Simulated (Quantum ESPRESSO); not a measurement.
# λ and ρ(T) of Pd (Fm-3m) from pw.x, ph.x and EPW, part 2 of 4

How strongly do phonons scatter the electrons of Pd (Fm-3m), and how dense must the meshes be?

Quantum ESPRESSO 7.5; DFT LDA, scalar-relativistic, plane waves, PseudoDojo 0.4.1 norm-conserving pseudopotentials.

So far. Step 2 (Relaxation): The volume ends at 14.10 Å³ an atom, -4.4 % from the start. Step 3 (Ground state): The Fermi level lies at 20.69 eV and the pressure is -0.025 GPa.

In doubt: a PseudoDojo file used here is known to give poor structures and forces, which bears on pressures, cells, forces and phonons.

### 4. Phonons on the coarse mesh

ph.x gives the dynamical matrices and the changes of the potential on a coarse q mesh, which EPW interpolates.

ph.in

```
phonons
&inputph
   prefix = 'x'
   outdir = './tmp'
   tr2_ph = 1.0d-14
   fildyn = 'x.dyn'
   fildvscf = 'dvscf'
   ldisp = .true.
   nq1 = 6
   nq2 = 6
   nq3 = 6
   alpha_mix(1) = 0.5
   amass(1) = 106.42
/
```

Run with:

```bash
$ OMP_NUM_THREADS=1 mpirun -n 16 ph.x -nk 16 -in ph.in > ph.out
```

The program printed:

```text
[banner, memory and clock lines left out]
Program PHONON v.7.5

     ./tmp/x.save/

     IMPORTANT: XC functional enforced from input :
     Exchange-correlation= PW
                           (   1   4   0   0   0   0   0)
     Any further DFT definition will be discarded
     Please, verify this is what you really want

     G-vector sticks info

     Reading collected, re-writing distributed wavefunctions in ./tmp/

     Dynamical matrices for ( 6, 6, 6)  uniform grid of q-points
     (  16 q-points):
       N         xq(1)         xq(2)         xq(3)
       1   0.000000000   0.000000000   0.000000000
       2   0.117851130   0.117851130  -0.117851130
       3   0.235702260   0.235702260  -0.235702260
       4  -0.353553391  -0.353553391   0.353553391
       5   0.235702260   0.000000000  -0.000000000
       6   0.353553391   0.117851130  -0.117851130
       7  -0.235702260  -0.471404521   0.471404521
       8  -0.117851130  -0.353553391   0.353553391
       9   0.000000000  -0.235702260   0.235702260
      10   0.471404521   0.000000000  -0.000000000
      11  -0.117851130  -0.589255651   0.589255651
      12  -0.000000000  -0.471404521   0.471404521
      13  -0.707106781   0.000000000   0.000000000
      14  -0.235702260  -0.471404521   0.707106781
      15  -0.117851130  -0.353553391   0.589255651
      16  -0.707106781   0.235702260   0.000000000

     Number and degeneracy of irreps per q-point
       N         xq(1)         xq(2)         xq(3)   N irreps
       1   0.000000000   0.000000000   0.000000000       1
        3
       2   0.117851130   0.117851130  -0.117851130       2
        1   2
       3   0.235702260   0.235702260  -0.235702260       2
        1   2
       4  -0.353553391  -0.353553391   0.353553391       2
        1   2
       5   0.235702260   0.000000000  -0.000000000       2
        1   2
       6   0.353553391   0.117851130  -0.117851130       3
     No degeneracy
       7  -0.235702260  -0.471404521   0.471404521       3
     No degeneracy
       8  -0.117851130  -0.353553391   0.353553391       3
     No degeneracy
       9   0.000000000  -0.235702260   0.235702260       3
     No degeneracy
      10   0.471404521   0.000000000  -0.000000000       2
        1   2
      11  -0.117851130  -0.589255651   0.589255651       3
     No degeneracy
      12  -0.000000000  -0.471404521   0.471404521       3
     No degeneracy
      13  -0.707106781   0.000000000   0.000000000       2
        1   2
      14  -0.235702260  -0.471404521   0.707106781       3
     No degeneracy
      15  -0.117851130  -0.353553391   0.589255651       3
     No degeneracy
      16  -0.707106781   0.235702260   0.000000000       3
     No degeneracy

     Saving dvscf to file. Distribute only q points, not irreducible representations.

     Calculation of q =    0.0000000   0.0000000   0.0000000

     phonons

     bravais-lattice index     =            0
     lattice parameter (alat)  =       5.1240  a.u.
     unit-cell volume          =      95.1288 (a.u.)^3
     number of atoms/cell      =            1
     number of atomic types    =            1
     kinetic-energy cut-off    =      82.0000  Ry
     charge density cut-off    =     328.0000  Ry
     convergence threshold     =      1.0E-14
     beta                      =       0.5000
     number of iterations used =            4
     Exchange-correlation= PW
                           (   1   4   0   0   0   0   0)

     celldm(1)=    5.12400  celldm(2)=    0.00000  celldm(3)=    0.00000
     celldm(4)=    0.00000  celldm(5)=    0.00000  celldm(6)=    0.00000

     crystal axes: (cart. coord. in units of alat)
               a(1) = (  0.0000  0.7071  0.7071 )
               a(2) = (  0.7071  0.0000  0.7071 )
               a(3) = (  0.7071  0.7071  0.0000 )

     reciprocal axes: (cart. coord. in units 2 pi/alat)
               b(1) = ( -0.7071  0.7071  0.7071 )
               b(2) = (  0.7071 -0.7071  0.7071 )
               b(3) = (  0.7071  0.7071 -0.7071 )

     Atoms inside the unit cell:

     Cartesian axes

     site n.  atom      mass           positions (alat units)
        1  Pd    106.4200   tau(    1) = (    0.00000    0.00000    0.00000  )

     Computing dynamical matrix for
                    q = (   0.0000000   0.0000000   0.0000000 )

     49 Sym.Ops. (with q -> -q+G )

     G cutoff =  218.1383  (   9577 G-vectors)     FFT grid: ( 30, 30, 30)

     number of k points=    72  Marzari-Vanderbilt smearing, width (Ry)=  0.0200

     PseudoPot. # 1 for Pd read from file:
     ./pseudo/Pd.upf
     Pseudo is Norm-conserving + core correction, Zval = 18.0
     Using radial grid of 1222 points,  6 beta functions with:
                l(1) =   0
                l(2) =   0
                l(3) =   1
                l(4) =   1
                l(5) =   2
                l(6) =   2

     Mode symmetry, O_h (m-3m)  point group:

     Atomic displacements:
     There are    1 irreducible representations

     Representation     1      3 modes -  To be done

     Alpha used in Ewald sum =   2.8000

     Representation #   1 modes #   1   2   3

     Self-consistent Calculation

     Pert. #  1: Fermi energy shift (Ry) =     7.9433E-27    -3.1347E-38
     Pert. #  2: Fermi energy shift (Ry) =    -4.1736E-27    -6.2693E-38
     Pert. #  3: Fermi energy shift (Ry) =    -8.0779E-28    -1.4106E-37

      thresh= 1.000E-02 alpha_mix =  0.500 |ddv_scf|^2 =  1.766E-05

     Pert. #  1: Fermi energy shift (Ry) =     2.1541E-27    -4.5306E-39
     Pert. #  2: Fermi energy shift (Ry) =     2.5849E-26     1.2245E-39
     Pert. #  3: Fermi energy shift (Ry) =    -1.7233E-26    -6.8571E-39

      thresh= 4.202E-04 alpha_mix =  0.500 |ddv_scf|^2 =  5.100E-07

     Pert. #  1: Fermi energy shift (Ry) =    -1.4136E-27     3.6734E-40
     Pert. #  2: Fermi energy shift (Ry) =    -1.2117E-27    -2.2576E-40
     Pert. #  3: Fermi energy shift (Ry) =     7.4048E-28    -2.1428E-40

      thresh= 7.142E-05 alpha_mix =  0.500 |ddv_scf|^2 =  6.446E-09

     Pert. #  1: Fermi energy shift (Ry) =     1.6829E-28     2.1046E-41
     Pert. #  2: Fermi energy shift (Ry) =     2.9619E-27     9.5662E-41
     Pert. #  3: Fermi energy shift (Ry) =    -8.0779E-28    -4.5918E-41

      thresh= 8.029E-06 alpha_mix =  0.500 |ddv_scf|^2 =  1.314E-10

     Pert. #  1: Fermi energy shift (Ry) =     1.0097E-28     4.7831E-42
     Pert. #  2: Fermi energy shift (Ry) =    -2.8273E-27    -9.5662E-42
     Pert. #  3: Fermi energy shift (Ry) =    -1.6829E-27     9.5662E-43

      thresh= 1.146E-06 alpha_mix =  0.500 |ddv_scf|^2 =  9.336E-13

     Pert. #  1: Fermi energy shift (Ry) =    -1.1780E-27     2.3542E-43
[...]
Convergence has been achieved

     Representation #   3 mode #   3

     Self-consistent Calculation

[...]
End of self-consistent calculation

     Convergence has been achieved

     Number of q in the star =   24
     List of q in the star:
[...]
Diagonalizing the dynamical matrix

     q = (   -0.117851130  -0.353553391   0.589255651 )

 **************************************************************************
     freq (    1) =       4.199493 [THz] =     140.080004 [cm-1]
     freq (    2) =       5.534648 [THz] =     184.615996 [cm-1]
     freq (    3) =       6.595327 [THz] =     219.996422 [cm-1]
 **************************************************************************

     Mode symmetry, C_2  (2)    point group:

     freq (   1-   1) =        140.1  [cm-1]   --> B
     freq (   2-   2) =        184.6  [cm-1]   --> A
     freq (   3-   3) =        220.0  [cm-1]   --> B

     Calculation of q =   -0.7071068   0.2357023   0.0000000

     G-vector sticks info

     Title:
     phonons

     bravais-lattice index     =            0
     lattice parameter (alat)  =       5.1240  a.u.
     unit-cell volume          =      95.1288 (a.u.)^3
     number of atoms/cell      =            1
     number of atomic types    =            1
     number of electrons       =        18.00
     number of Kohn-Sham states=           13
     kinetic-energy cutoff     =      82.0000  Ry
     charge density cutoff     =     328.0000  Ry
     Exchange-correlation= PW
                           (   1   4   0   0   0   0   0)

     celldm(1)=   5.123998  celldm(2)=   0.000000  celldm(3)=   0.000000
     celldm(4)=   0.000000  celldm(5)=   0.000000  celldm(6)=   0.000000

     crystal axes: (cart. coord. in units of alat)
               a(1) = (   0.000000   0.707107   0.707107 )
               a(2) = (   0.707107   0.000000   0.707107 )
               a(3) = (   0.707107   0.707107   0.000000 )

     reciprocal axes: (cart. coord. in units 2 pi/alat)
               b(1) = ( -0.707107  0.707107  0.707107 )
               b(2) = (  0.707107 -0.707107  0.707107 )
               b(3) = (  0.707107  0.707107 -0.707107 )

     PseudoPot. # 1 for Pd read from file:
     ./pseudo/Pd.upf
     Pseudo is Norm-conserving + core correction, Zval = 18.0
     Using radial grid of 1222 points,  6 beta functions with:
                l(1) =   0
                l(2) =   0
                l(3) =   1
                l(4) =   1
                l(5) =   2
                l(6) =   2

     atomic species   valence    mass     pseudopotential
     Pd               18.00   106.42000     Pd( 1.00)

     48 Sym. Ops., with inversion, found

   Cartesian axes

     site n.     atom                  positions (alat units)
         1        Pd     tau(   1) = (   0.0000000   0.0000000   0.0000000  )

     number of k points=  1020  Marzari-Vanderbilt smearing, width (Ry)=  0.0200

     Number of k-points >= 100: set verbosity='high' to print them.

     Dense  grid:     9577 G-vectors     FFT dimensions: (  30,  30,  30)

     The potential is recalculated from file :
     ./tmp/_ph0/x.q_16/x.save/charge-density

     Starting wfcs are    9 atomic +    4 random wfcs

     Band Structure Calculation
     Davidson diagonalization with overlap

     ethr =  5.56E-11,  avg # of iterations = 14.2

     End of band structure calculation

     Number of k-points >= 100: set verbosity='high' to print the bands.

     the Fermi energy is    20.6925 ev

     Writing config to output data dir ./tmp/_ph0/x.q_16/x.save/ :
     XML data file

     phonons

     bravais-lattice index     =            0
     lattice parameter (alat)  =       5.1240  a.u.
     unit-cell volume          =      95.1288 (a.u.)^3
     number of atoms/cell      =            1
     number of atomic types    =            1
     kinetic-energy cut-off    =      82.0000  Ry
     charge density cut-off    =     328.0000  Ry
     convergence threshold     =      1.0E-14
     beta                      =       0.5000
     number of iterations used =            4
     Exchange-correlation= PW
                           (   1   4   0   0   0   0   0)

     celldm(1)=    5.12400  celldm(2)=    0.00000  celldm(3)=    0.00000
     celldm(4)=    0.00000  celldm(5)=    0.00000  celldm(6)=    0.00000

     crystal axes: (cart. coord. in units of alat)
               a(1) = (  0.0000  0.7071  0.7071 )
               a(2) = (  0.7071  0.0000  0.7071 )
               a(3) = (  0.7071  0.7071  0.0000 )

     reciprocal axes: (cart. coord. in units 2 pi/alat)
               b(1) = ( -0.7071  0.7071  0.7071 )
               b(2) = (  0.7071 -0.7071  0.7071 )
               b(3) = (  0.7071  0.7071 -0.7071 )

     Atoms inside the unit cell:

     Cartesian axes

     site n.  atom      mass           positions (alat units)
        1  Pd    106.4200   tau(    1) = (    0.00000    0.00000    0.00000  )

     Computing dynamical matrix for
                    q = (  -0.7071068   0.2357023   0.0000000 )

      4 Sym.Ops. (no q -> -q+G )

     G cutoff =  218.1383  (   9577 G-vectors)     FFT grid: ( 30, 30, 30)

     number of k points=  1020  Marzari-Vanderbilt smearing, width (Ry)=  0.0200

     PseudoPot. # 1 for Pd read from file:
     ./pseudo/Pd.upf
     Pseudo is Norm-conserving + core correction, Zval = 18.0
     Using radial grid of 1222 points,  6 beta functions with:
                l(1) =   0
                l(2) =   0
                l(3) =   1
                l(4) =   1
                l(5) =   2
                l(6) =   2

     Mode symmetry, C_2v (mm2)  point group:

     Atomic displacements:
     There are    3 irreducible representations

     Representation     1      1 modes -  To be done

     Representation     2      1 modes -  To be done

     Representation     3      1 modes -  To be done

     Alpha used in Ewald sum =   2.8000

     Representation #   1 mode #   1

     Self-consistent Calculation

[...]
End of self-consistent calculation

     Convergence has been achieved

     Representation #   2 mode #   2

     Self-consistent Calculation

[...]
End of self-consistent calculation

     Convergence has been achieved

     Representation #   3 mode #   3

     Self-consistent Calculation

      thresh= 1.000E-02 alpha_mix =  0.500 |ddv_scf|^2 =  6.219E-04

      thresh= 2.494E-03 alpha_mix =  0.500 |ddv_scf|^2 =  8.561E-06

      thresh= 2.926E-04 alpha_mix =  0.500 |ddv_scf|^2 =  2.624E-07

      thresh= 5.122E-05 alpha_mix =  0.500 |ddv_scf|^2 =  1.376E-08

      thresh= 1.173E-05 alpha_mix =  0.500 |ddv_scf|^2 =  9.806E-11

      thresh= 9.903E-07 alpha_mix =  0.500 |ddv_scf|^2 =  1.316E-12

      thresh= 1.147E-07 alpha_mix =  0.500 |ddv_scf|^2 =  1.466E-13

      thresh= 3.829E-08 alpha_mix =  0.500 |ddv_scf|^2 =  3.466E-15

     End of self-consistent calculation

     Convergence has been achieved

     Number of q in the star =   12
     List of q in the star:
[...]
5  -0.000000000  -0.235702260  -0.707106781
          6   0.235702260  -0.000000000  -0.707106781
          7  -0.235702260   0.000000000   0.707106781
          8   0.000000000  -0.707106781  -0.235702260
          9   0.000000000  -0.707106781   0.235702260
         10   0.235702260   0.707106781  -0.000000000
         11  -0.235702260   0.707106781   0.000000000
         12   0.000000000   0.235702260   0.707106781

     Diagonalizing the dynamical matrix

     q = (   -0.707106781   0.235702260   0.000000000 )

 **************************************************************************
     freq (    1) =       4.769316 [THz] =     159.087264 [cm-1]
     freq (    2) =       5.569807 [THz] =     185.788772 [cm-1]
     freq (    3) =       6.702125 [THz] =     223.558823 [cm-1]
 **************************************************************************

     Mode symmetry, C_2v (mm2)  point group:

     freq (   1-   1) =        159.1  [cm-1]   --> A_1  D_1  S_1
     freq (   2-   2) =        185.8  [cm-1]   --> B_2  D_4  S_4
     freq (   3-   3) =        223.6  [cm-1]   --> B_1  D_3  S_3
```

Elapsed: 19 min, on 16 MPI ranks of Arm Neoverse V1, shared host; 5.2 h of CPU time.

This step gave:

| Quantity | Value |
| --- | --- |
| lowest frequency off the zone centre | 48.20 cm⁻¹ |
| largest magnitude of the acoustic modes at the zone centre, before the sum rule | 0.9981 cm⁻¹ |

Frequencies at the irreducible wavevectors:

| q1 | q2 | q3 | star | mode 1 (cm⁻¹) | mode 2 (cm⁻¹) | mode 3 (cm⁻¹) |
| --- | --- | --- | --- | --- | --- | --- |
| 0 | 0 | 0 | 1 | -1 | -1 | -1 |
| 0 | 0 | 0.1667 | 8 | 48.2 | 48.2 | 123.2 |
| 0 | 0 | 0.3333 | 8 | 100.6 | 100.6 | 215.2 |
| 0 | 0 | -0.5 | 4 | 121.4 | 121.4 | 248.8 |
| 0 | 0.1667 | 0.1667 | 6 | 74.5 | 74.5 | 124.8 |
| 0 | 0.1667 | 0.3333 | 24 | 100 | 115.6 | 197.2 |
| 0 | 0.1667 | -0.5 | 24 | 131.8 | 142.2 | 236.4 |
| 0 | 0.1667 | -0.3333 | 24 | 112.3 | 148.8 | 226.6 |
| 0 | 0.1667 | -0.1667 | 12 | 64 | 104 | 179.4 |
| 0 | 0.3333 | 0.3333 | 6 | 144.7 | 144.7 | 210.5 |
| 0 | 0.3333 | -0.5 | 24 | 157.8 | 168.8 | 230 |
| 0 | 0.3333 | -0.3333 | 12 | 141.8 | 204.8 | 206.4 |
| 0 | -0.5 | -0.5 | 3 | 171 | 171 | 241.8 |
| 0.1667 | 0.3333 | -0.5 | 24 | 122.9 | 160.7 | 219.7 |
| 0.1667 | 0.3333 | -0.3333 | 24 | 140.1 | 184.6 | 220 |
| 0.1667 | -0.5 | -0.3333 | 12 | 159.1 | 185.8 | 223.6 |

The lowest mode off the zone centre lies at 48.2 cm⁻¹ and the highest of all solved modes at 249 cm⁻¹, so the solved wavevectors are stable. The acoustic modes at the centre lie within 1.00 cm⁻¹ of zero before the sum rule is imposed.

### 5. Bands for the check

Bands on a path serve later as the test of the Wannier interpolation; inside the frozen window, points that lie on the coarse mesh match by construction, and those between them test it.

bands.in

```
&control
   calculation = 'bands'
   prefix = 'x'
   outdir = './tmp'
   pseudo_dir = './pseudo'
   verbosity = 'high'
/
&system
   ibrav = 0
   nat = 1
   ntyp = 1
   ecutwfc = 82.0
   occupations = 'smearing'
   smearing = 'mv'
   degauss = 0.02
   nbnd = 32
/
&electrons
   conv_thr = 1.0d-10
/
ATOMIC_SPECIES
 Pd    106.4200  Pd.upf
CELL_PARAMETERS angstrom
     0.000000000    1.917322100    1.917322100
     1.917322100    0.000000000    1.917322100
     1.917322100    1.917322100    0.000000000
ATOMIC_POSITIONS crystal
 Pd     0.000000000   0.000000000   0.000000000
K_POINTS crystal
45
 0.37500000 0.37500000 0.75000000 0.02222222
 0.35000000 0.35000000 0.70000000 0.02222222
 0.32500000 0.32500000 0.65000000 0.02222222
 0.30000000 0.30000000 0.60000000 0.02222222
[the list of k-points goes on]
```

Run with:

```bash
$ OMP_NUM_THREADS=1 mpirun -n 16 pw.x -nk 16 -in bands.in > bands.out
```

The program printed:

```text
[banner, memory and clock lines left out]
[...]
number of Kohn-Sham states=           32
```

It took 2 s on 16 MPI ranks; 30 s of CPU time.

### 6. States on the coarse mesh

Wannier functions need the states on a full uniform k mesh, and the couplings need it to be a multiple of the q mesh.

nscf.in

```
&control
   calculation = 'nscf'
   prefix = 'x'
   outdir = './tmp'
   pseudo_dir = './pseudo'
   verbosity = 'high'
/
&system
   ibrav = 0
   nat = 1
   ntyp = 1
   ecutwfc = 82.0
   occupations = 'smearing'
   smearing = 'mv'
   degauss = 0.02
   nbnd = 32
/
&electrons
   conv_thr = 1.0d-11
/
ATOMIC_SPECIES
 Pd    106.4200  Pd.upf
CELL_PARAMETERS angstrom
     0.000000000    1.917322100    1.917322100
     1.917322100    0.000000000    1.917322100
     1.917322100    1.917322100    0.000000000
ATOMIC_POSITIONS crystal
 Pd     0.000000000   0.000000000   0.000000000
K_POINTS crystal
1728
 0.00000000 0.00000000 0.00000000 0.00057870
 0.00000000 0.00000000 0.08333333 0.00057870
 0.00000000 0.00000000 0.16666667 0.00057870
 0.00000000 0.00000000 0.25000000 0.00057870
[the list of k-points goes on]
```

Run with:

```bash
$ OMP_NUM_THREADS=1 mpirun -n 16 pw.x -nk 16 -in nscf.in > nscf.out
```

The program printed:

```text
[banner, memory and clock lines left out]
[...]
number of Kohn-Sham states=           32
     the Fermi energy is    20.6925 ev
```

Run time: 45 s. Hardware: 16 MPI ranks.

(Part 2 of 4 ends here.)

[The logs of pw.x and epw.x are selected lines.]

[Logs are printed without paths, hosts, clocks, repeated set-up lines and the standing remarks that a program may print on its own settings, such as how far it seeks lower states.]

[Hosts, paths, dates, database ids (printed as entryN), source tags and the programs' standing remarks are cut or masked in the printed files.]
